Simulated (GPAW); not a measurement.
Consider HfBrN (Pmmn).

```cif
data_structure
_symmetry_space_group_name_H-M 'P 1'
_symmetry_Int_Tables_number 1
_cell_length_a 3.5609
_cell_length_b 4.1165
_cell_length_c 8.6440
_cell_angle_alpha 90.000
_cell_angle_beta 90.000
_cell_angle_gamma 90.000
_cell_volume 126.71
loop_
_atom_site_label
_atom_site_type_symbol
_atom_site_fract_x
_atom_site_fract_y
_atom_site_fract_z
_atom_site_occupancy
Hf1 Hf 0.50000 0.00000 0.90000 1
Hf2 Hf 0.00000 0.50000 0.10000 1
Br3 Br 0.00000 0.00000 0.66070 1
Br4 Br 0.50000 0.50000 0.33930 1
N5 N 0.00000 0.00000 0.04100 1
N6 N 0.50000 0.50000 0.95900 1
```

Absorber: atom 3, with 2 Hf at 2.73 Å (bent, 81°, site symmetry mm2). Method: GPAW, LDA, full core hole (charged cell), 12-atom cell with 5.4 Å between holes, 3×3×3 k points, dipole transitions, Gaussian full width 2.52 eV up to 4 eV, rising linearly to 3.5 eV at 25 eV, without spin-orbit coupling.

What does the Br K edge look like?

Main maxima up to 30 eV above the zero (height): 7.6 eV (1.61), 20.4 eV (1.33) and 26.8 eV (1.47). A K edge sees empty p states on the absorber. 

The Br K spectrum (energy from the lowest empty level; intensity scaled to a mean of 1 over the first 20 eV; polarised curves are means over the symmetry-equivalent atoms):

| E (eV) | isotropic | ε ∥ x | ε ∥ y | ε ∥ z |
| --- | --- | --- | --- | --- |
| -2.0 | 0.02 | 0.03 | 0.01 | 0.01 |
| -1.5 | 0.05 | 0.08 | 0.04 | 0.03 |
| -1.0 | 0.12 | 0.19 | 0.11 | 0.07 |
| -0.5 | 0.26 | 0.40 | 0.23 | 0.15 |
| 0.0 | 0.45 | 0.66 | 0.41 | 0.28 |
| 0.5 | 0.66 | 0.92 | 0.61 | 0.45 |
| 1.0 | 0.84 | 1.08 | 0.77 | 0.65 |
| 1.5 | 0.93 | 1.11 | 0.84 | 0.86 |
| 2.0 | 0.97 | 1.05 | 0.80 | 1.06 |
| 2.5 | 0.96 | 0.96 | 0.69 | 1.23 |
| 3.0 | 0.96 | 0.91 | 0.60 | 1.36 |
| 3.5 | 0.98 | 0.90 | 0.58 | 1.45 |
| 4.0 | 1.02 | 0.94 | 0.62 | 1.50 |
| 4.5 | 1.08 | 1.02 | 0.72 | 1.51 |
| 5.0 | 1.16 | 1.12 | 0.84 | 1.51 |
| 5.5 | 1.24 | 1.23 | 0.95 | 1.53 |
| 6.0 | 1.33 | 1.37 | 1.04 | 1.59 |
| 6.5 | 1.44 | 1.54 | 1.11 | 1.68 |
| 7.0 | 1.55 | 1.73 | 1.18 | 1.75 |
| 7.5 | 1.61 | 1.87 | 1.22 | 1.74 |
| 8.0 | 1.58 | 1.89 | 1.22 | 1.62 |
| 8.5 | 1.44 | 1.74 | 1.16 | 1.40 |
| 9.0 | 1.23 | 1.48 | 1.06 | 1.15 |
| 9.5 | 1.00 | 1.16 | 0.92 | 0.92 |
| 10.0 | 0.81 | 0.89 | 0.80 | 0.75 |
| 10.5 | 0.69 | 0.70 | 0.70 | 0.66 |
| 11.0 | 0.62 | 0.59 | 0.65 | 0.62 |
| 11.5 | 0.61 | 0.56 | 0.64 | 0.62 |
| 12.0 | 0.63 | 0.58 | 0.68 | 0.63 |
| 12.5 | 0.68 | 0.63 | 0.75 | 0.65 |
| 13.0 | 0.74 | 0.69 | 0.85 | 0.67 |
| 13.5 | 0.79 | 0.74 | 0.95 | 0.68 |
| 14.0 | 0.83 | 0.77 | 1.03 | 0.68 |
| 14.5 | 0.85 | 0.77 | 1.09 | 0.68 |
| 15.0 | 0.86 | 0.76 | 1.13 | 0.68 |
| 15.5 | 0.86 | 0.73 | 1.16 | 0.68 |
| 16.0 | 0.87 | 0.71 | 1.19 | 0.70 |
| 16.5 | 0.89 | 0.71 | 1.23 | 0.72 |
| 17.0 | 0.92 | 0.73 | 1.26 | 0.75 |
| 17.5 | 0.96 | 0.79 | 1.29 | 0.79 |
| 18.0 | 1.01 | 0.88 | 1.31 | 0.85 |
| 18.5 | 1.09 | 1.00 | 1.32 | 0.94 |
| 19.0 | 1.17 | 1.13 | 1.34 | 1.05 |
| 19.5 | 1.25 | 1.25 | 1.35 | 1.16 |
| 20.0 | 1.31 | 1.33 | 1.34 | 1.25 |
| 20.5 | 1.33 | 1.37 | 1.31 | 1.30 |
| 21.0 | 1.30 | 1.35 | 1.24 | 1.30 |
| 21.5 | 1.22 | 1.28 | 1.15 | 1.24 |
| 22.0 | 1.13 | 1.17 | 1.04 | 1.17 |
| 22.5 | 1.03 | 1.06 | 0.95 | 1.09 |
| 23.0 | 0.97 | 0.97 | 0.88 | 1.05 |
| 23.5 | 0.95 | 0.92 | 0.87 | 1.05 |
| 24.0 | 0.99 | 0.94 | 0.91 | 1.10 |
| 24.5 | 1.07 | 1.03 | 1.00 | 1.18 |
| 25.0 | 1.19 | 1.16 | 1.13 | 1.28 |
| 25.5 | 1.31 | 1.31 | 1.26 | 1.36 |
| 26.0 | 1.41 | 1.45 | 1.35 | 1.43 |
| 26.5 | 1.46 | 1.54 | 1.39 | 1.46 |
| 27.0 | 1.46 | 1.56 | 1.36 | 1.46 |
| 27.5 | 1.40 | 1.51 | 1.27 | 1.43 |
| 28.0 | 1.32 | 1.42 | 1.15 | 1.38 |
| 28.5 | 1.21 | 1.29 | 1.03 | 1.33 |
| 29.0 | 1.11 | 1.15 | 0.93 | 1.26 |
| 29.5 | 1.03 | 1.02 | 0.88 | 1.20 |
| 30.0 | 0.97 | 0.92 | 0.86 | 1.13 |
| 30.5 | 0.93 | 0.86 | 0.87 | 1.07 |
| 31.0 | 0.92 | 0.83 | 0.90 | 1.01 |
| 31.5 | 0.92 | 0.84 | 0.93 | 0.97 |
| 32.0 | 0.93 | 0.89 | 0.96 | 0.95 |

The script folds with a Gaussian, whereas the core hole's own line is a Lorentzian, so the onset is too steep and the first peak too high. The holes are only 5.4 Å apart, so the shape is probably not converged with cell size; no larger cell was run here. The mesh is coarse (0.41 Å⁻¹ between points), so small maxima may be mesh ripples. Lifetime broadening is put in by hand, and intensities beyond about 20 eV depend on it and on the partial waves. The structure is a published determination, not relaxed.

Measured cost of the runs behind these results (GPAW, LDA, HfBrN, cutoff 500 eV), all on 2 MPI ranks of Arm Neoverse V2, shared host:

| run | atoms | k-mesh | spectrum's k-mesh | empty bands | core hole | wall time |
| --- | --- | --- | --- | --- | --- | --- |
| SCF | 6 | 7×6×3 | – | – | – | 29 s |
| core-level spectrum | 12 | 3×3×3 | 3×3×3 | 173 | FCH | 6 min |

[Banner, clock and machine lines of the logs are left out without a mark of their own.]

[Logs are printed without paths, hosts, clocks, repeated set-up lines and the standing remarks that a program may print on its own settings, such as how far it seeks lower states.]

[Hosts, paths, dates, database ids (printed as entryN), source tags and the programs' standing remarks are cut or masked in the printed files.]

[Lists of maxima count a maximum above −3 eV only where it reaches 4 % of the highest in the window and stands out from its surroundings by 2 % of it (1.5 % where it reaches 55 %); shoulders and weaker maxima are passed over, and of the rest the first, up to two pre-edge ones and the few strongest are named.]
